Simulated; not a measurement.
# AlAs (F-43m) under uniaxial strain along [001]

Aim: how do the optical modes of AlAs (F-43m) shift and split under this strain?

Calculated with an electronic-structure code; DFT PBE, scalar-relativistic, plane waves, PAW; PAW set soft_1.

Most raw output is cut from this account.

**1. Set-up**

Symmetry: F-43m, No. 216, cubic system. The conventional cell has a = 5.661 Å, b = 5.661 Å, c = 5.661 Å, α = 90.00°, β = 90.00°, γ = 90.00°. Nearest to Al lie 4 As at 2.45 Å. Nearest to As lie 4 Al at 2.45 Å. Farther neighbours are not listed.

Structure file:

```cif
data_structure
_symmetry_space_group_name_H-M 'P 1'
_symmetry_Int_Tables_number 1
_cell_length_a 4.0028
_cell_length_b 4.0028
_cell_length_c 4.0028
_cell_angle_alpha 60.000
_cell_angle_beta 60.000
_cell_angle_gamma 60.000
_cell_volume 45.35
loop_
_atom_site_label
_atom_site_type_symbol
_atom_site_fract_x
_atom_site_fract_y
_atom_site_fract_z
_atom_site_occupancy
Al1 Al 0.00000 0.00000 0.00000 1
As2 As 0.75000 0.75000 0.75000 1
```

**2. Relaxation**

Harmonic phonons are second derivatives at a point where the forces vanish, and they are wanted at zero stress, so atoms and cell are relaxed first.

Input file input.yaml:

```yaml
crystal:
  lattice:
    - [0.0, 2.8304, 2.8304]
    - [2.8304, 0.0, 2.8304]
    - [2.8304, 2.8304, 0.0]
  atoms:
    - { symbol: Al, position: [0.0, 0.0, 0.0] }
    - { symbol: As, position: [0.75, 0.75, 0.75] }
kpoints:
  mp_grid: { grid: [8, 8, 8] }
hamiltonian:
  xc: pbe
  pseudopotentials: { kind: paw, paw: { folder: soft_1 } }
scf:
  occupations: { method: gaussian, width: 0.02 }
output:
  forces: true
  stress: true
  eigenvalues: true
relax:
  adjacent_minimum: "off"
  f_tol: 0.005
  max_steps: 80
  cell: { stress_tol: 0.05 }
```

Run with:

```
dft run input.yaml --threads 4 --pin off --max-ram 10240MiB --backend cpu --events-out ev --progress --plain --runs-dir out
```

The job ended after 2.2 s (4 threads of Arm Neoverse V2, shared host; peak memory 0.34 GiB; 7.4 s of CPU time).

Relaxation path:

```csv
step,energy less that of the first step (eV),largest force component (eV/Å),pressure (GPa),volume (Å³)
1,0.0000,0.0000,2.57,45.35
2,-0.0123,0.0000,0.34,46.75
3,-0.0125,0.0000,0.02,46.97
4*,-0.0127,0.0000,0.03,46.97
```

Relaxation steps marked * repeat the geometry before them on a plane-wave basis chosen anew for their cell, so energy and pressure can jump there.

Forces are held to the 24 operations that the run works with; a distortion that breaks them can't arise in this run.

```csv
"conventional cell, symmetrised",before,after,change
a (Å),5.661,5.727,+1.2 %
b (Å),5.661,5.727,+1.2 %
c (Å),5.661,5.727,+1.2 %
volume (Å³/atom),22.67,23.48,+3.6 %
```

The relaxed structure:

```xyz
2
Lattice="0.0000 2.8637 2.8637 2.8637 0.0000 2.8637 2.8637 2.8637 0.0000" Properties=species:S:1:pos:R:3 pbc="T T T"
Al    0.0000    0.0000    0.0000
As    4.2955    4.2955    4.2955
```

This step gave:

```yaml
pressure: 0.02631 GPa
gap_on_the_k_mesh: 1.503 eV
volume_per_atom: 23.48 Å³
```

In this step the volume went from 22.67 to 23.48 Å³/atom.

**3. Tight relaxation**

A first tight relaxation and response on 8×8×8 k points, not shown, drew a warning on the mesh, so the tight relaxation is repeated on 12×12×12 points.

input.yaml, the sections that differ from step 2:

```yaml
crystal:
  lattice:
    - [0.0, 2.8640192811, 2.8640192811]
    - [2.8640192811, 0.0, 2.8640192811]
    - [2.8640192811, 2.8640192811, 0.0]
  atoms:
    - { symbol: Al, position: [0.0, 0.0, 0.0] }
    - { symbol: As, position: [0.75, 0.75, 0.75] }
kpoints:
  mp_grid: { grid: [12, 12, 12] }
scf:
  occupations: { method: fixed }
relax:
  adjacent_minimum: "off"
  f_tol: 0.001
  max_steps: 60
  cell: { stress_tol: 0.01 }
# hamiltonian, output: as in step 2
```

It took 2.5 s on 4 threads; peak memory 0.38 GiB.

Little changed from the start: no atom moved by 0.005 Å and no cell edge by 0.1 %.

Numbers from this step:

```
pressure          : 0.006168 GPa
gap on the k-mesh : 1.505 eV
volume per atom   : 23.49 Å³
```

The forces vanish by symmetry and the pressure is 0.006 GPa, within the tolerances set. The cell now holds 23.49 Å³/atom.

**4. Zone-centre response at rest**

The modes at rest are the reference of the series, and the response to a field gives the dielectric tensor and the Born charges.

Changes to input.yaml since step 3:

```diff
@@ -16,9 +16,6 @@
 output:
-  forces: true
-  stress: true
   eigenvalues: true
-relax:
-  adjacent_minimum: "off"
-  f_tol: 0.001
-  max_steps: 60
-  cell: { stress_tol: 0.01 }
+phonons:
+  method: dfpt
+  dielectric: true
+  rigid_motions: translations
```

The job ended after 32 s (4 threads; peak memory 0.87 GiB; 2 min of CPU time).

Numbers from this step:

```
sum-rule residual before enforcement                    : 1.20e-4 eV/Å²
miss of the charge sum rule                             : 1.32e-4 e
estimated error of the dielectric tensor                : 0.02768
estimated error of the Born charges                     : 0.01575 e
point group                                             : -43m
highest optical mode at the zone centre (no LO-TO term) : 345.4 cm⁻¹
lowest optical zone-centre mode                         : 345.4 cm⁻¹
mean high-frequency dielectric constant                 : 9.494
largest Born charge (third of the trace)                : 2.162 e
mean static dielectric constant                         : 11.56
top of the zone-centre spectrum with the field          : 381.2 cm⁻¹
```

Without the LO-TO term. Patterns of degenerate modes are one choice out of their space. The modes at Γ (shares of kinetic energy by element, %):

```csv
mode,frequency (cm⁻¹),symmetry,Al %,As %
1,0.0,acoustic,26,74
2,0.0,acoustic,26,74
3,0.0,acoustic,26,74
4,345.4,T2,74,26
5,345.4,T2,74,26
6,345.4,T2,74,26
```

Displacements in mode 5 (345.4 cm⁻¹), the largest set to 1:
```
Al1  1.00  0.00  0.00
As2 -0.36  0.00  0.00
```

Optical modes at the zone centre, without and with the macroscopic field of the longitudinal modes; each column is sorted by frequency, so a row need not hold one and the same mode. Modes with and without the field, by row:

```csv
rank among optical modes,no field (cm⁻¹),"q along (1, 0, 0) (cm⁻¹)"
1,345.4,345.4
2,345.4,345.4
3,345.4,381.2
```

Born charge (rows field, columns displacement) (e), principal values of the symmetric part by kind of site:

```csv
atom,atoms with these values,low,middle,high,mean
Al1,1,2.16,2.16,2.16,2.16
As2,1,-2.16,-2.16,-2.16,-2.16
```

In full for As2:

```
-2.16  0.00  0.00
 0.00 -2.16  0.00
 0.00  0.00 -2.16
```

High-frequency dielectric tensor:

```
9.49 0.00 0.00
0.00 9.49 0.00
0.00 0.00 9.49
```

Static dielectric tensor (ions relaxed, fixed cell):

```
11.56  0.00  0.00
 0.00 11.56  0.00
 0.00  0.00 11.56
```

Transverse modes. Infrared lines, with heights relative to the strongest:

```csv
position (cm⁻¹),label,relative intensity
345,T2,100
```

Before it was imposed, the acoustic sum rule was missed by 1.2e-4 eV/Å² and the charge sum rule by 1.3e-4 e. Small misses are needed for a sound result but don't prove that mesh and cutoff are converged. The lowest optical mode is real, 345 cm⁻¹.

The log warns of the k mesh: “the force constants stand on the 12×12×12 k-mesh, whose period is 13.29 times the interband length at k = (0.0000, 0.0000, 0.0000), direct gap 1.779 eV, under 14: take them and everything formed from them as unconverged”. So the frequencies of this run count as unconverged too.

**5. Relaxation of a member: uniaxial strain of +4 % along [001]**

The cell takes a uniaxial strain of +4 % along [001]. The strained length and the angles are held, while the rest of the cell and the atoms relax.

input.yaml, the sections that differ from step 4:

```yaml
crystal:
  lattice:
    - [0.0, 2.8379816859, 2.9785800523]
    - [2.8379816859, 0.0, 2.9785800523]
    - [2.8379816859, 2.8379816859, 0.0]
  atoms:
    - { symbol: Al, position: [0.0, 0.0, 0.0] }
    - { symbol: As, position: [0.75, 0.75, 0.75] }
  conventional_axes: [[-1, 1, 1], [1, -1, 1], [1, 1, -1]]
output:
  forces: true
  stress: true
  eigenvalues: true
relax:
  adjacent_minimum: "off"
  f_tol: 0.001
  max_steps: 60
  cell: { stress_tol: 0.01, fix: [c, angles] }
# kpoints, hamiltonian, scf: as in step 4
# phonons: removed
```

Elapsed: 10 s, on 4 threads; peak memory 0.45 GiB; 39 s of CPU time.

Step by step:

```csv
step,energy less that of the first step (eV),largest force component (eV/Å),pressure (GPa),volume (Å³)
1,0.0000,0.0000,-1.39,47.98
2,-0.0004,0.0000,-1.06,47.72
3,-0.0004,0.0000,-1.04,47.71
4*,-0.0004,0.0000,-1.04,47.71
```

Relaxation steps marked * repeat the geometry before them on a plane-wave basis chosen anew for their cell, so energy and pressure can jump there.

Forces are held to the 8 operations that the run works with; a distortion that breaks them can't arise in this run.

```csv
"conventional cell, symmetrised",before,after,change
a (Å),4.014,4.002,-0.3 %
b (Å),4.014,4.002,-0.3 %
c (Å),5.957,5.957,-0.0 %
volume (Å³/atom),23.99,23.85,-0.6 %
```

The relaxed structure:

```
Al As
1.0
     0.00000    2.82987    2.97858
     2.82987    0.00000    2.97858
     2.82987    2.82987    0.00000
Al As
1 1
Direct
  0.00000 0.00000 0.00000
  0.75000 0.75000 0.75000
```

This step gave:

```
pressure          : -1.040 GPa
gap on the k-mesh : 1.363 eV
volume per atom   : 23.85 Å³
```

The forces vanish by symmetry.

**6. Modes of this member: uniaxial strain of +4 % along [001]**

The zone-centre modes follow for uniaxial strain of +4 % along [001], with the response to a field.

input.yaml, the sections that differ from step 5:

```yaml
crystal:
  lattice:
    - [0.0, 2.8298699496, 2.9785800523]
    - [2.8298699496, 0.0, 2.9785800523]
    - [2.8298699496, 2.8298699496, 0.0]
  atoms:
    - { symbol: Al, position: [0.0, 0.0, 0.0] }
    - { symbol: As, position: [0.75, 0.75, 0.75] }
output:
  eigenvalues: true
phonons:
  method: dfpt
  dielectric: true
  rigid_motions: translations
# kpoints, hamiltonian, scf: as in step 5
# relax: removed
```

Elapsed: 2 min, on 4 threads; peak memory 2 GiB; 7.7 min of CPU time.

This step gave:

```
sum-rule residual before enforcement                    : 1.28e-4 eV/Å²
miss of the charge sum rule                             : 0.001218 e
estimated error of the dielectric tensor                : 0.03030
estimated error of the Born charges                     : 0.01725 e
point group                                             : -42m
highest optical mode at the zone centre (no LO-TO term) : 340.2 cm⁻¹
lowest optical zone-centre mode                         : 337.0 cm⁻¹
mean high-frequency dielectric constant                 : 9.685
largest Born charge (third of the trace)                : 2.183 e
mean static dielectric constant                         : 11.86
top of the zone-centre spectrum with the field          : 380.4 cm⁻¹
```

Without the LO-TO term. Patterns of degenerate modes are one choice out of their space. The modes at Γ (shares of kinetic energy by element, %):

```csv
mode,frequency (cm⁻¹),symmetry,Al %,As %
1,0.0,acoustic,26,74
2,0.0,acoustic,26,74
3,0.0,acoustic,26,74
4,337.0,E,74,26
5,337.0,E,74,26
6,340.2,B2,74,26
```

Transverse modes. Infrared lines, with heights relative to the strongest:

```csv
position (cm⁻¹),label,relative intensity
337,E,100
340,B2,62
```

Without the LO-TO term the lowest optical mode is real, 337 cm⁻¹, and the highest lies at 340.2 cm⁻¹.

The log warns of the k mesh: “the force constants stand on the 12×12×12 k-mesh, whose period is 12.42 times the interband length at k = (0.0000, 0.0000, 0.0000), direct gap 1.548 eV, under 14: take them and everything formed from them as unconverged”. So the frequencies of this run count as unconverged too.

**7. A member of the series: uniaxial strain of -4 % along [001]**

The cell takes a uniaxial strain of -4 % along [001]. The strained length and the angles are held, while the rest of the cell and the atoms relax.

input.yaml, the sections that differ from step 6:

```yaml
crystal:
  lattice:
    - [0.0, 2.8928655003, 2.7494585099]
    - [2.8928655003, 0.0, 2.7494585099]
    - [2.8928655003, 2.8928655003, 0.0]
  atoms:
    - { symbol: Al, position: [0.0, 0.0, 0.0] }
    - { symbol: As, position: [0.75, 0.75, 0.75] }
  conventional_axes: [[-1, 1, 1], [1, -1, 1], [1, 1, -1]]
output:
  forces: true
  stress: true
  eigenvalues: true
relax:
  adjacent_minimum: "off"
  f_tol: 0.001
  max_steps: 60
  cell: { stress_tol: 0.01, fix: [c, angles] }
# kpoints, hamiltonian, scf: as in step 6
# phonons: removed
```

The job ended after 9.8 s (4 threads; peak memory 0.44 GiB).

Step by step:

```csv
step,energy less that of the first step (eV),largest force component (eV/Å),pressure (GPa),volume (Å³)
1,0.0000,0.0000,1.39,46.02
2,-0.0005,0.0000,0.95,46.30
3,-0.0005,0.0000,0.88,46.34
4*,-0.0006,0.0000,0.88,46.34
```

Relaxation steps marked * repeat the geometry before them on a plane-wave basis chosen anew for their cell, so energy and pressure can jump there.

The run keeps the 8 symmetry operations that it works with, so distortions that break them were not tested.

```csv
"conventional cell, symmetrised",before,after,change
a (Å),4.091,4.105,+0.3 %
b (Å),4.091,4.105,+0.3 %
c (Å),5.499,5.499,+0.0 %
volume (Å³/atom),23.01,23.17,+0.7 %
```

The relaxed structure:

```cif
data_structure
_symmetry_space_group_name_H-M 'P 1'
_symmetry_Int_Tables_number 1
_cell_length_a 3.9984
_cell_length_b 3.9984
_cell_length_c 4.1054
_cell_angle_alpha 59.110
_cell_angle_beta 59.110
_cell_angle_gamma 61.780
_cell_volume 46.34
loop_
_atom_site_label
_atom_site_type_symbol
_atom_site_fract_x
_atom_site_fract_y
_atom_site_fract_z
_atom_site_occupancy
Al1 Al 0.00000 0.00000 0.00000 1
As2 As 0.75000 0.75000 0.75000 1
```

This step gave:

* pressure: 0.8797 GPa
* gap on the k-mesh: 1.161 eV
* volume per atom: 23.17 Å³

The forces vanish by symmetry.

The cell grew by 0.7 % in volume.

**8. Modes of this member: uniaxial strain of -4 % along [001]**

The zone-centre modes follow for uniaxial strain of -4 % along [001], with the response to a field.

input.yaml, the sections that differ from step 7:

```yaml
crystal:
  lattice:
    - [0.0, 2.9029885275, 2.7494585099]
    - [2.9029885275, 0.0, 2.7494585099]
    - [2.9029885275, 2.9029885275, 0.0]
  atoms:
    - { symbol: Al, position: [0.0, 0.0, 0.0] }
    - { symbol: As, position: [0.75, 0.75, 0.75] }
output:
  eigenvalues: true
phonons:
  method: dfpt
  dielectric: true
  rigid_motions: translations
# kpoints, hamiltonian, scf: as in step 7
# relax: removed
```

Elapsed: 2 min, on 4 threads; peak memory 2 GiB.

Numbers from this step:

```yaml
sum_rule_residual_before_enforcement: 1.17e-4 eV/Å²
miss_of_the_charge_sum_rule: 1.71e-4 e
estimated_error_of_the_dielectric_tensor: 0.02821
estimated_error_of_the_born_charges: 0.01577 e
highest_optical_mode_at_the_zone_centre_no_lo_to_term: 351.3 cm⁻¹
lowest_optical_zone_centre_mode: 345.8 cm⁻¹
mean_high_frequency_dielectric_constant: 9.486
largest_born_charge_third_of_the_trace: 2.162 e
mean_static_dielectric_constant: 11.54
top_of_the_zone_centre_spectrum_with_the_field: 389.2 cm⁻¹
```

Without the LO-TO term. Patterns of degenerate modes are one choice out of their space. Modes at Γ, with each element's share of the kinetic energy:

```csv
mode,frequency (cm⁻¹),symmetry,Al %,As %
1,0.0,acoustic,26,74
2,0.0,acoustic,26,74
3,0.0,acoustic,26,74
4,345.8,B2,74,26
5,351.3,E,74,26
6,351.3,E,74,26
```

Transverse modes. Lines of the infrared spectrum (strongest = 100):

```csv
position (cm⁻¹),label,relative intensity
346,B2,40
351,E,100
```

Without the LO-TO term the lowest optical mode is real, 346 cm⁻¹, and the highest lies at 351.3 cm⁻¹.

The log warns of the k mesh: “the force constants stand on the 12×12×12 k-mesh, whose period is 13.25 times the interband length at k = (0.0000, 0.0000, 0.0000), direct gap 1.702 eV, under 14: take them and everything formed from them as unconverged”. So the frequencies of this run count as unconverged too.

**9. The series together**

The members are set side by side, also those not shown above.

Stress is positive in compression; energies are extrapolated to zero smearing, and E0 is that at rest; the axis is the direction of the strain; the edges not held and the atoms are relaxed in each cell. State of the crystal along the series:

```csv
strain (%),stress along the axis (GPa),free strain along [100] (%),free strain along [010] (%),E - E0 (meV/atom),gap on mesh (eV),ε∞ along the axis,"ε∞ across the axis, mean",ε0 along the axis,"ε0 across the axis, mean","largest Born charge in size, a third of the trace (e)","top mode with the field, highest of q along x, y and z (cm⁻¹)"
-4,2.633,1.361,1.361,8.132,1.161,9.287,9.586,11.08,11.77,2.162,389.2
-3,2.028,1.007,1.007,4.633,1.244,9.322,9.546,11.17,11.69,2.16,387.4
-2,1.387,0.6627,0.6627,2.085,1.329,9.368,9.517,11.28,11.63,2.159,385.5
-1,0.712,0.3277,0.3277,0.5284,1.416,9.425,9.5,11.41,11.59,2.16,383.4
0,0.006168,0,0,0,1.505,9.494,9.494,11.56,11.56,2.162,381.2
1,-0.7376,-0.3103,-0.3103,0.5328,1.469,9.574,9.5,11.73,11.55,2.166,381.4
2,-1.506,-0.615,-0.615,2.157,1.434,9.665,9.517,11.92,11.55,2.17,381.3
3,-2.3,-0.9091,-0.9091,4.899,1.398,9.767,9.545,12.12,11.57,2.176,381
4,-3.117,-1.192,-1.192,8.783,1.363,9.881,9.587,12.35,11.61,2.183,380.4
```

Without the LO-TO term; optical modes are counted from below at rest and tracked from member to member by their patterns, and modes that stay within 0.3 cm⁻¹ of each other stand once; labels, where given, are those at rest; the edges not held and the atoms are relaxed in each cell. Optical modes along the series:

```csv
strain (%),"optical mode 1 T2, doublet (cm⁻¹)","optical mode 2 T2, singlet (cm⁻¹)"
-4,351.3,345.8
-3,350.1,346.1
-2,348.6,346.2
-1,347.1,345.9
0,345.4,345.4
1,343.5,344.5
2,341.5,343.4
3,339.3,342
4,337,340.2
```

Value and slope at zero strain of a cubic (a lower polynomial where under five rows exist) through the rows within 2 % of rest. Slopes at rest:

```csv
mode,frequency (cm⁻¹),shift per percent of strain (cm⁻¹),shift per GPa of compressive stress (cm⁻¹)
"optical mode 1 T2, doublet",345.4,-1.81,2.49
"optical mode 2 T2, singlet",345.4,-0.69,0.96
```

**10. Results**

```
members                                                          : 9
highest optical mode at the zone centre (no LO-TO term), at rest : 345.4 cm⁻¹
Young’s modulus along [001]                                      : 72.5 GPa
optical mode 1 T2, doublet, shift per percent                    : -1.81 cm⁻¹
optical mode 2 T2, singlet, shift per percent                    : -0.69 cm⁻¹
```

The stress changes by 0.73 GPa for each percent, a Young’s modulus of 73 GPa along [001]. For each percent the free edge responds with -0.32 %. The strain lowers the symmetry: the level at 345.4 cm⁻¹ splits, into 351.3 and 345.8 cm⁻¹ at -4 %. Within 2 % of rest optical mode 2 T2, singlet bends away from a straight line, so a single slope holds only near rest. The fastest shift in the table of slopes is -1.8 cm⁻¹ for each percent (optical mode 1 T2, doublet), or 2.5 cm⁻¹ for each GPa of compressive stress. For small strain, the measured shift of a line that Raman or infrared light can see, divided by its slope, estimates the stress, if the state of stress is of this kind. For infrared-active modes these slopes hold for the transverse lines; longitudinal ones carry the field and shift otherwise. With the field response the log warns that the k mesh is coarse for the force constants too, so the frequencies are to be taken as unconverged. These are harmonic frequencies at zero temperature: anharmonic shifts, linewidths and thermal expansion are left out. Only the zone centre was solved, so an instability at another wavevector cannot show here.

[Logs are printed without paths, hosts, clocks, repeated set-up lines and the standing remarks that a program may print on its own settings, such as how far it seeks lower states.]

[Hosts, paths, dates, database ids (printed as entryN), source tags and the programs' standing remarks are cut or masked in the printed files.]
